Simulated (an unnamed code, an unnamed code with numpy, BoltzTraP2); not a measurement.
# What limits the mobility in GeI2

Wanted: Fröhlich constants, polaron energies and a first estimate of mobilities in GeI2. The cell was relaxed beforehand at this level; its volume lies 5.0 % over that of the starting entry.

Program: the unnamed code. Level of theory: DFT PBEsol, scalar-relativistic, plane waves, PAW. Results are calculated unless marked as measured.

The database entry behind the starting cell has ideal inner coordinates that were not refined, so it need not match the best structure at ambient conditions.

### Step 1. Starting point

Symmetry: P-3m1, No. 164, trigonal system. The conventional cell has a = 4.199 Å, b = 4.199 Å, c = 6.887 Å, α = 90.00°, β = 90.00°, γ = 120.00°. Ge has 6 I at 2.98 Å nearest. I has 3 Ge at 2.98 Å nearest. Farther neighbours and most contacts between anions are not listed.

### Step 2. Tight relaxation

The runs that follow take small differences, which need a base closer to rest than an ordinary relaxation gives.

Contents of input.yaml:

```yaml
crystal:
  lattice:
    - [4.1990286314, 0.0, 0.0]
    - [-2.0995143157, 3.636465466, 0.0]
    - [0.0, 0.0, 6.8868498365]
  atoms:
    - { symbol: Ge, position: [0.0, 0.0, 0.0] }
    - { symbol: I, position: [0.3333333333, 0.6666666667, 0.2510442112] }
    - { symbol: I, position: [0.6666666667, 0.3333333333, 0.7489557888] }
kpoints:
  mp_grid: { grid: [9, 9, 4] }
hamiltonian:
  xc: pbesol
scf:
  occupations: { method: fixed }
output:
  forces: true
  stress: true
  eigenvalues: true
relax:
  adjacent_minimum: "off"
  f_tol: 0.001
  max_steps: 60
  cell: { stress_tol: 0.01 }
```

The run is started by

```bash
$ dft run input.yaml --threads 2 --pin off --max-ram 5120MiB --backend cpu --events-out ev --progress --plain --runs-dir out
```

Numbers of over 12 decimals in the logs are rounded to 6 here.

The log of the run:

```text
Engine: dft, aarch64-unknown-linux-gnu
Pseudopotentials: kind: paw
Pseudopotential: Ge, paw, valence charge 14, recommended cutoff 420 eV (normal), Ge.paw
Pseudopotential: I, paw, valence charge 17, recommended cutoff 420 eV (normal), I.paw
Functional definition: PBEsol
  exchange = pbesol_x
  correlation = pbesol_c
Crystal: 3 atoms, lattice volume = 105.160 Å³
[...]
F+E_penalty+E_count = -19119.07933167 eV   max|allowed force component| = 2.092e-4 eV/Å   (the final SCF, on the basis selected at the relaxed cell)
  cell:  # Å, volume = 105.2849 Å³
    - [4.195212, 0, 0]
    - [-2.097606, 3.633160, 0]
    - [0, 0, 6.907606]
  atoms:
    - { symbol: Ge, position: [0, 0, 0] }
    - { symbol: I, position: [0.333333, 0.666667, 0.250648] }
    - { symbol: I, position: [0.666667, 0.333333, 0.749352] }
[key lines of the parts left out:]
SCF converged after 8 iterations
Free energy (F): -19119.079332 eV
Fermi energy:    5.830258 eV
P = ⅓ Tr σ = 0.0022 GPa (0.022 kbar)
```

Wall time 18 s (2 threads of Arm Neoverse V2, shared host); peak memory 0.43 GiB; 35 s of CPU time.

The steps of the relaxation:

| step | energy less that of the first step (eV) | largest force component (eV/Å) | pressure (GPa) | volume (Å³) |
| --- | --- | --- | --- | --- |
| 1 | 0.0000 | 0.0005 | -0.01 | 105.16 |
| 2 | 0.0000 | 0.0014 | 0.00 | 105.14 |
| 3 | 0.0000 | 0.0026 | 0.02 | 105.24 |
| 4 | 0.0000 | 0.0002 | 0.00 | 105.28 |
| 5* | 0.0000 | 0.0002 | 0.00 | 105.28 |

Relaxation steps marked * repeat the geometry before them on a plane-wave basis chosen anew for their cell, so energy and pressure can jump there.

Forces are held to the 12 operations that the run works with; a distortion that breaks them can't arise in this run.

| conventional cell, symmetrised | before | after | change |
| --- | --- | --- | --- |
| a (Å) | 4.199 | 4.195 | -0.1 % |
| b (Å) | 4.199 | 4.195 | -0.1 % |
| c (Å) | 6.887 | 6.908 | +0.3 % |
| volume (Å³/atom) | 35.05 | 35.09 | +0.1 % |

Final coordinates:

```xyz
3
Lattice="4.1952 0.0000 0.0000 -2.0976 3.6332 0.0000 0.0000 0.0000 6.9076" Properties=species:S:1:pos:R:3 pbc="T T T"
Ge    0.0000    0.0000    0.0000
I     0.0000    2.4221    1.7314
I     2.0976    1.2111    5.1762
```

Numbers from this step:

| Property | Result |
| --- | --- |
| free energy | -19119.0793 eV |
| pressure | 0.002192 GPa |
| energy per atom | -6373.0264 eV |
| volume per atom | 35.09 Å³ |
| VBM k | 0, 0.1111, -0.5 |
| CBM k | 0, 0, -0.5 |
| gap on the ground-state mesh | 1.856 eV |
| direct gap on the ground-state mesh | 1.909 eV |

### Step 3. Effective masses

The curvature is taken from levels at small steps around each extremum, in 13 directions and at two step lengths.

Contents of input.yaml:

```yaml
crystal:
  lattice:
    - [4.1952123203, 0.0, 0.0]
    - [-2.0976061602, 3.6331604437, 0.0]
    - [0.0, 0.0, 6.9076057737]
  atoms:
    - { symbol: Ge, position: [0.0, 0.0, 0.0] }
    - { symbol: I, position: [0.3333333333, 0.6666666667, 0.2506478614] }
    - { symbol: I, position: [0.6666666667, 0.3333333333, 0.7493521386] }
kpoints:
  mp_grid: { grid: [9, 9, 4] }
hamiltonian:
  xc: pbesol
scf:
  occupations: { method: gaussian, width: 0.01 }
  n_extra_bands: 9
output:
  eigenvalues: true
  eigenstates:
    kpoints:
      - [0.0, 0.0, -0.5]
      - [0.00534151, -0.002670755, -0.5]
      - [0.0, 0.004625884, -0.5]
      - [0.0, 0.0, -0.491204963]
      - [0.003777018, 0.001382485, -0.5]
      - [0.003777018, -0.005159503, -0.5]
      - [0.003777018, -0.001888509, -0.49378097]
      - [0.003777018, -0.001888509, -0.50621903]
      [... 204 more points cut here ...]
checkpoint:
  read: start.run
  write: ck
  compress: false
  write_wavefunctions: false
  write_every: 100000
```

The log of the run:

```text
Warning: checkpoint.read: basis.xc_grid differs: saved 2, current 1 (points along each axis for each point of the dense box; where the key is left out runs that use forces, runs that use the stress, dielectric runs by a finite field, finite-displacement phonons, runs of phonons.displacement_patterns under a GGA or a meta-GGA, phonons by method: dfpt, dielectric runs by the response, runs on support functions, runs on [...]
[...]
--- Band table (eV; the first three rows and the last of 43) ---
  k-point 0: bands = [... 20 lower, 4.6294, 4.7301, 4.7469, 4.7469, 7.9367, 8.5040, 8.5040, 12.1536, ... 5 higher]
  k-point 1: bands = [... 20 lower, 4.5533, 4.8187, 4.8187, 5.4577, 7.8125, 8.4244, 8.4244, 12.3812, ... 5 higher]
  k-point 2: bands = [... 20 lower, 4.5212, 4.8714, 4.8714, 5.7771, 7.6862, 8.3472, 8.3472, 12.1344, ... 5 higher]
  k-point 42: bands = [... 20 lower, 2.3295, 4.5832, 4.5832, 5.6745, 8.8099, 8.8099, 9.4899, 12.9402, ... 5 higher]
[key lines of the parts left out:]
SCF converged after 3 iterations
Free energy (F): -19119.079335 eV
Fermi energy:    6.758279 eV
```

It took 16 s on 2 threads; peak memory 0.57 GiB.

This step gave:

- gap: 1.830 eV
- least direct gap at the extrema: 1.909 eV

Principal masses from central differences at 0.008 and 0.03 1/Å; none where several bands meet, where no mass tensor could be fitted or where the gap at the point is too small for a parabola. Band extrema:

| band | point | k1 | k2 | k3 | valleys in the zone | degeneracy | E - E_VBM (eV) | direct gap there (eV) | m1 (m_e) | m2 (m_e) | m3 (m_e) | DOS mass of one valley (m_e) | conductivity mass (m_e) | non-parabolicity (1/eV) |
| --- | --- | --- | --- | --- | --- | --- | --- | --- | --- | --- | --- | --- | --- | --- |
| conduction | A | 0 | 0 | -0.5 | 1 | 1 | 1.83 | 1.909 | 0.192 | 0.192 | 1.24 | 0.357 | 0.267 | - |
| conduction | M | 0 | -0.5 | 0 | 3 | 1 | 2.444 | 3.165 | 0.18 | 0.508 | 3.19 | 0.663 | 0.383 | - |
| valence | (0,0.15,-0.3) | 0 | 0.1483 | -0.3034 | 6 | 1 | 0 | 2.24 | 0.326 | 1.44 | 6.56 | 1.45 | 0.766 | - |
| valence | H | 0.3333 | 0.3333 | -0.5 | 2 | 1 | -0.1817 | 3.135 | 0.507 | 1.22 | 1.22 | 0.912 | 0.832 | - |

The refined gap is 1.830 eV, 26 meV under the value on the ground-state mesh, which misses an extremum. Spin–orbit coupling is left out, and with these heavy atoms it can move the edges and change the masses.

### Step 4. Deformation potentials

Levels of different cells share no zero. Differences between bands need none; single edges are taken against the potential at the nuclei and a deep semicore band.

This step: DFT PBEsol, scalar-relativistic, plane waves, PAW (unnamed code with numpy post-processing).

Numbers from this step:

```
modulus for uniform scaling (Voigt)     : 14.7 GPa
conduction volume potential             : -3.73 eV, from the deepest semicore band
valence volume potential                : -3.804 eV, from the deepest semicore band
longitudinal constants                  : 40.6, 40.6, 12.7 GPa, along x, y and z of the run's Cartesian frame, ions relaxed
effective acoustic potentials           : 4.02, 3.76 eV, electrons and holes, as the scattering model takes them: the volume part, with a shear part where a uniaxial potential or b and d were obtained; below cubic symmetry the r.m.s. over the strain directions that were run, each counted once
bulk modulus                            : 10.4 GPa
volume deformation potential of the gap : 0.074 eV, dE_gap/dlnV
pressure coefficient of the gap         : -89.3 meV/GPa
```

Central differences at +-0.005; hydro per unit volume strain; mean over a degenerate set; potential at the nuclei: smooth potential under a Gaussian of 0.2 Å, mean over atoms; neither reference gives absolute potentials. Deformation, by row:

| strain | band | point | kx (Å⁻¹) | ky (Å⁻¹) | kz (Å⁻¹) | dE/d(strain), from the electrostatic potential at the nuclei (eV) | the same from the deepest semicore band (eV) | lowest branch less the mean (eV) | highest branch less the mean (eV) |
| --- | --- | --- | --- | --- | --- | --- | --- | --- | --- |
| hydro | conduction | A | 0 | 0 | -0.455 | -3.146 | -3.73 | - | - |
| hydro | conduction | M | -0.749 | 0.432 | 0 | -0.299 | -0.883 | - | - |
| hydro | valence | (0,0.15,-0.3) | -0.222 | 0.128 | 0.276 | -3.22 | -3.804 | - | - |
| xx | conduction | A | 0 | 0 | -0.455 | -4.923 | -5.677 | - | - |
| xx | conduction | M | -0.749 | 0.432 | 0 | 1.487 | 0.733 | - | - |
| xx | conduction | M | 0 | -0.865 | 0 | -5.544 | -6.299 | - | - |
| xx | valence | (0,0.15,-0.3) | -0.222 | 0.128 | 0.276 | -3.452 | -4.206 | - | - |
| xx | valence | (0,0.15,-0.3) | 0 | -0.257 | 0.276 | -5.861 | -6.616 | - | - |
| zz | conduction | A | 0 | 0 | -0.455 | 0.375 | 0.159 | - | - |
| zz | conduction | M | -0.749 | 0.432 | 0 | 0.809 | 0.593 | - | - |
| zz | valence | (0,0.15,-0.3) | -0.222 | 0.128 | 0.276 | -1.177 | -1.393 | - | - |

One per cent more volume, by uniform scaling, moves the gap of 1.83 eV by +1 meV.

### Step 5. Zone-centre phonons and dielectric response

The response to fields and displacements at Γ gives ε∞, the Born charges and the optical modes.

This step: DFT PBEsol, scalar-relativistic, plane waves, PAW (unnamed code).

input.yaml, the sections that differ from step 3:

```yaml
scf:
  occupations: { method: fixed }
output:
  eigenvalues: true
phonons:
  method: dfpt
  dielectric: true
  rigid_motions: translations
# crystal, kpoints, hamiltonian: as in step 3
# checkpoint: removed
```

The log of the run:

```text
[...]
Crystal: 3 atoms, lattice volume = 105.285 Å³
Basis set: ecut = 420 eV, 2033 PW (Γ), exchange–correlation on 60×60×96 points (8 copies of the dense FFT grid, shifted against one another)
Bands: 29, of which v1, the nominal top of the filled ones, is band 24 counted from 1 (23 counted from 0)
Symmetry: 12 space group operations
k-points: 95 of 324 (irreducible under 2 space group operations, time reversal used)
[...]
optical modes at Γ + LO–TO along q̂ = [1.0000, 0.0000, 0.0000]:
      ω (cm⁻¹)  modes    IR ((D/Å)²/amu)
[...]
optical modes at Γ + LO–TO along q̂ = [0.0000, 1.0000, 0.0000]:
      ω (cm⁻¹)  modes    IR ((D/Å)²/amu)
[...]
optical modes at Γ + LO–TO along q̂ = [0.0000, 0.0000, 1.0000]:
      ω (cm⁻¹)  modes    IR ((D/Å)²/amu)
         80.45      2            17.4382
         85.66      2             0.0000
         99.69      1             0.0000
        186.07      1             0.9509
[key lines of the parts left out:]
SCF converged after 10 iterations
Free energy (F): -19119.079332 eV
Fermi energy:    5.830258 eV
```

Elapsed: 3.7 min, on 2 threads; peak memory 1.4 GiB.

This step gave:

```yaml
point_group: -3m
```

ε∞:

```
9.08 0.00 0.00
0.00 9.08 0.00
0.00 0.00 5.60
```

ε₀ (ions relaxed, fixed cell):

```
36.37  0.00  0.00
 0.00 36.37  0.00
 0.00  0.00  6.22
```

Born charge (rows field, columns displacement) (e), principal values of the symmetric part by kind of site:

| atom | atoms with these values | low | middle | high | mean |
| --- | --- | --- | --- | --- | --- |
| Ge1 | 1 | 1.53 | 4.62 | 4.62 | 3.59 |
| I2 | 2 | -2.31 | -2.31 | -0.76 | -1.79 |

In full for Ge1:

```
4.62 0.00 0.00
0.00 4.62 0.00
0.00 0.00 1.53
```

Transverse modes. Infrared lines, with heights relative to the strongest:

| position (cm⁻¹) | label | IR intensity ((D/A)^2/amu), degenerate modes summed, relative |
| --- | --- | --- |
| 80 | Eu | 100 |
| 86 | Eg | 0.0 |
| 100 | A1g | 0.0 |
| 177 | A2u | 5.5 |

No LO-TO term; unit eigenvectors of the mass-weighted matrix. Modes at Γ, with each element's share of the kinetic energy:

| mode | frequency (cm⁻¹) | symmetry | Ge % | I % |
| --- | --- | --- | --- | --- |
| 1 | 0.0 | - | 22 | 78 |
| 2 | 0.0 | - | 22 | 78 |
| 3 | 0.0 | - | 22 | 78 |
| 4 | 80.4 | Eu | 78 | 22 |
| 5 | 80.4 | Eu | 78 | 22 |
| 6 | 85.7 | Eg | 0 | 100 |
| 7 | 85.7 | Eg | 0 | 100 |
| 8 | 99.7 | A1g | 0 | 100 |
| 9 | 176.6 | A2u | 78 | 22 |

Displacements in mode 4 (80.4 cm⁻¹), the largest set to 1:
```
Ge1  1.00  0.00  0.00
I2  -0.29  0.00  0.00
I3  -0.29  0.00  0.00
```

Displacements in mode 9 (176.6 cm⁻¹), the largest set to 1:
```
Ge1  0.00  0.00  1.00
I2   0.00  0.00 -0.29
I3   0.00  0.00 -0.29
```

The ions raise the dielectric constant from 7.92 to 26.3, as means over the axes. At Γ itself the modes leave out the LO-TO term; with it the longitudinal polar modes lie above their transverse partners.

### Step 6. Polaron and mobility models

The masses and dielectric data now enter closed formulas: Feynman's polaron for polar coupling, and, with the potentials and the stiffness, relaxation times for acoustic, polar and impurity scattering.

This step: DFT PBEsol, scalar-relativistic, plane waves, PAW (unnamed code with numpy post-processing).

This step gave:

```
electron hydrogenic level          : 5.25 meV, effective-mass donor or acceptor, conductivity mass and static constant
electron bohr radius               : 52.1 Å
hole hydrogenic level              : 15 meV, effective-mass donor or acceptor, conductivity mass and static constant
hole bohr radius                   : 18.2 Å
Fröhlich estimate of the gap shift : -85.1 meV, zero-point, weak-coupling estimate
Wannier exciton binding            : 43, 3.89 meV, with eps_inf and with eps_static
```

Parabolic valleys; elastic rates added, polar scattering with in-scattering (Rode's ladder). Electrons at 300 K, model:

| n = N_ionised (cm^-3) | mobility (cm²/Vs) | \|S\| (uV/K) | conductivity (S/cm) | power factor (uW/cm K²) |
| --- | --- | --- | --- | --- |
| 1.00e15 | 109 | 956 | 0.0175 | 0.0159 |
| 1.00e16 | 109 | 758 | 0.174 | 0.1 |
| 1.00e17 | 108 | 560 | 1.73 | 0.543 |
| 1.00e18 | 105 | 368 | 16.8 | 2.27 |
| 1.00e19 | 107 | 189 | 172 | 6.12 |
| 1.00e20 | 143 | 56 | 2290 | 7.28 |

Parabolic valleys; elastic rates added, polar scattering with in-scattering (Rode's ladder). Holes at 300 K, model:

| n = N_ionised (cm^-3) | mobility (cm²/Vs) | \|S\| (uV/K) | conductivity (S/cm) | power factor (uW/cm K²) |
| --- | --- | --- | --- | --- |
| 1.00e15 | 16.3 | 1285 | 0.00262 | 0.00432 |
| 1.00e16 | 16.3 | 1086 | 0.0262 | 0.0309 |
| 1.00e17 | 16.3 | 888 | 0.261 | 0.206 |
| 1.00e18 | 16.1 | 691 | 2.58 | 1.23 |
| 1.00e19 | 15.4 | 497 | 24.7 | 6.1 |
| 1.00e20 | 14.8 | 304 | 237 | 21.9 |

Isotropic Froehlich model, one effective LO mode; binding, v, w, mass and radius near 0 K, while the mobility takes v and w at 300 K. Polarons, by row:

| carrier | Froehlich alpha | alpha hw (meV) | Feynman binding energy (meV) | v | w | model mass v²/w² (band masses) | radius (Å) | Hellwarth mobility at 300 K (cm²/Vs) |
| --- | --- | --- | --- | --- | --- | --- | --- | --- |
| electron | 1.34 | 28.2 | 28.8 | 3.1 | 2.77 | 1.26 | 49 | 87.3 |
| hole | 2.71 | 56.9 | 59.5 | 3.32 | 2.55 | 1.69 | 16.6 | 11.7 |

300 K, model. Mobility against carriers; values in cm²/Vs:

| carriers (cm^-3) | electron, mobility | hole, mobility |
| --- | --- | --- |
| 1.0e15 | 109 | 16.3 |
| 1.0e16 | 109 | 16.3 |
| 1.0e17 | 108 | 16.3 |
| 1.0e18 | 105 | 16.1 |
| 1.0e19 | 107 | 15.4 |
| 1.0e20 | 143 | 14.8 |

Models at n = N_ionised = 1e16 cm^-3; no intervalley or optical deformation scattering. The electron mobility by temperature; values in cm²/Vs:

| temperature (K) | Hellwarth polaron | acoustic | polar optical | impurity | total |
| --- | --- | --- | --- | --- | --- |
| 100 | 295 | 10800 | 788 | 82200 | 701 |
| 150 | 162 | 5870 | 294 | 1.3e5 | 276 |
| 200 | 120 | 3820 | 182 | 1.9e5 | 172 |
| 300 | 87.3 | 2080 | 116 | 3.2e5 | 109 |
| 400 | 72.9 | 1350 | 93.4 | 4.5e5 | 85.9 |
| 500 | 64.4 | 966 | 81.4 | 6.0e5 | 73.3 |
| 700 | 54.1 | 583 | 67.9 | 9.3e5 | 58.6 |

Models at n = N_ionised = 1e16 cm^-3; no intervalley or optical deformation scattering. The hole mobility by temperature; values in cm²/Vs:

| temperature (K) | Hellwarth polaron | acoustic | polar optical | impurity | total |
| --- | --- | --- | --- | --- | --- |
| 100 | 36.2 | 526 | 136 | 47000 | 104 |
| 150 | 20.3 | 286 | 50.7 | 78000 | 42.4 |
| 200 | 15.4 | 186 | 31.3 | 1.1e5 | 26.5 |
| 300 | 11.7 | 101 | 20 | 1.9e5 | 16.3 |
| 400 | 10.1 | 65.7 | 16.1 | 2.8e5 | 12.4 |
| 500 | 9.13 | 47 | 14 | 3.7e5 | 10.2 |
| 700 | 7.93 | 28.4 | 11.7 | 5.8e5 | 7.67 |

Formulas: α = (e²/4πε₀ħ)(1/ε∞ − 1/ε₀)√(m/2ħω) with the density-of-states mass of one valley; Feynman's variational v and w at temperature (Ōsaka), with Hellwarth's mobility on the conductivity mass; acoustic rate ∝ D² kT g(E)/C; Brooks–Herring impurities; elastic rates added at each energy, and the polar term solved with its in-scattering on Rode's ladder of energies E ± ħω; hydrogenic level 13.6 eV · m/ε₀² on the conductivity mass. The relaxation-time rows were computed again from the same inputs, since a first pass had left out the in-scattering and read low.

The models took:

| Quantity | Value |
| --- | --- |
| masses from | DFT PBEsol, scalar-relativistic, plane waves, PAW  |
| coupling from | DFT PBEsol, scalar-relativistic, plane waves, PAW  |
| ε∞ | 7.917  |
| ε static | 26.32  |
| LO energy | 21 meV, effective (Hellwarth-Biaggio B) |
| longitudinal modulus | 31.3 GPa |
| potential reference | deepest semicore band  |
| electron DOS mass | 0.357 m_e, one valley and band |
| electron conductivity mass | 0.267 m_e |
| electron valleys or bands | 1  |
| electron deformation potential | 4.02 eV (0.5 at least) |
| hole DOS mass | 1.45 m_e, one valley and band |
| hole conductivity mass | 0.766 m_e |
| hole valleys or bands | 6  |
| hole deformation potential | 3.76 eV (0.5 at least) |

### Step 7. Summary of results

| Item | Value |
| --- | --- |
| electron polaron | α = 1.34, binding 28.8 meV, Hellwarth mobility (polar modes) 87.3 cm²/Vs at 300 K |
| hole polaron | α = 2.71, binding 59.5 meV, Hellwarth mobility (polar modes) 11.7 cm²/Vs at 300 K |
| electron mobility, model, 300 K, 1e17 cm⁻³ | 108 cm²/Vs |
| hole mobility, model, 300 K, 1e17 cm⁻³ | 16.3 cm²/Vs |
| electron hydrogenic level | 5.25 meV, effective-mass donor or acceptor, conductivity mass and static constant |
| electron bohr radius | 52.1 Å |
| hole hydrogenic level | 15 meV, effective-mass donor or acceptor, conductivity mass and static constant |
| hole bohr radius | 18.2 Å |
| Fröhlich estimate of the gap shift | -85.1 meV, zero-point, weak-coupling estimate |
| Wannier exciton binding | 43, 3.89 meV, with eps_inf and with eps_static |

In words: The relaxation-time mobilities include in-scattering, computed again from the inputs after a first pass without it. Both carriers couple with intermediate strength, and form large polarons of raised mass. The continuum model cannot tell whether a carrier traps itself on a few atoms, as holes do in many halides and oxides. Two models stand side by side: the polaron model dresses the carrier and counts polar modes alone, while the relaxation-time model keeps the bare mass and adds acoustic and impurity scattering, so their mobilities need not agree. Hellwarth's formula also reads low where kT is well under the phonon energy, by about 3kT/2ħω. For electrons at 300 K and 1e16 cm⁻³ the polar optical scattering limits the model's mobility. For holes at 300 K and 1e16 cm⁻³ the polar optical scattering limits the model's mobility. The pressure coefficient in the table follows from the strain along each axis, since pressure strains this cell unevenly. The masses differ strongly by direction, which one averaged mobility hides. These are closed-form models on parabolic, isotropic bands, good for trends. They leave out intervalley, optical deformation and piezoelectric scattering, so where polar coupling is weak the mobilities can be several times too high, for holes up to ten times. Semilocal functionals usually give gaps that are too small, and light masses that are too light along with them. Spin–orbit coupling is left out, which can shift and split bands of the heavier elements. If the crystal is layered, the relaxed spacing and all that follows from it lack the dispersion forces that bind the layers. Below cubic symmetry pressure strains the axes unequally, so the pressure coefficient is built from the potentials along the axes and differs from −a/B.

[Launcher and loader lines and one remark on files are left out of these logs.]

[Logs are printed without paths, hosts, clocks, repeated set-up lines and the standing remarks that a program may print on its own settings, such as how far it seeks lower states.]

[Hosts, paths, dates, database ids (printed as entryN), source tags and the programs' standing remarks are cut or masked in the printed files.]
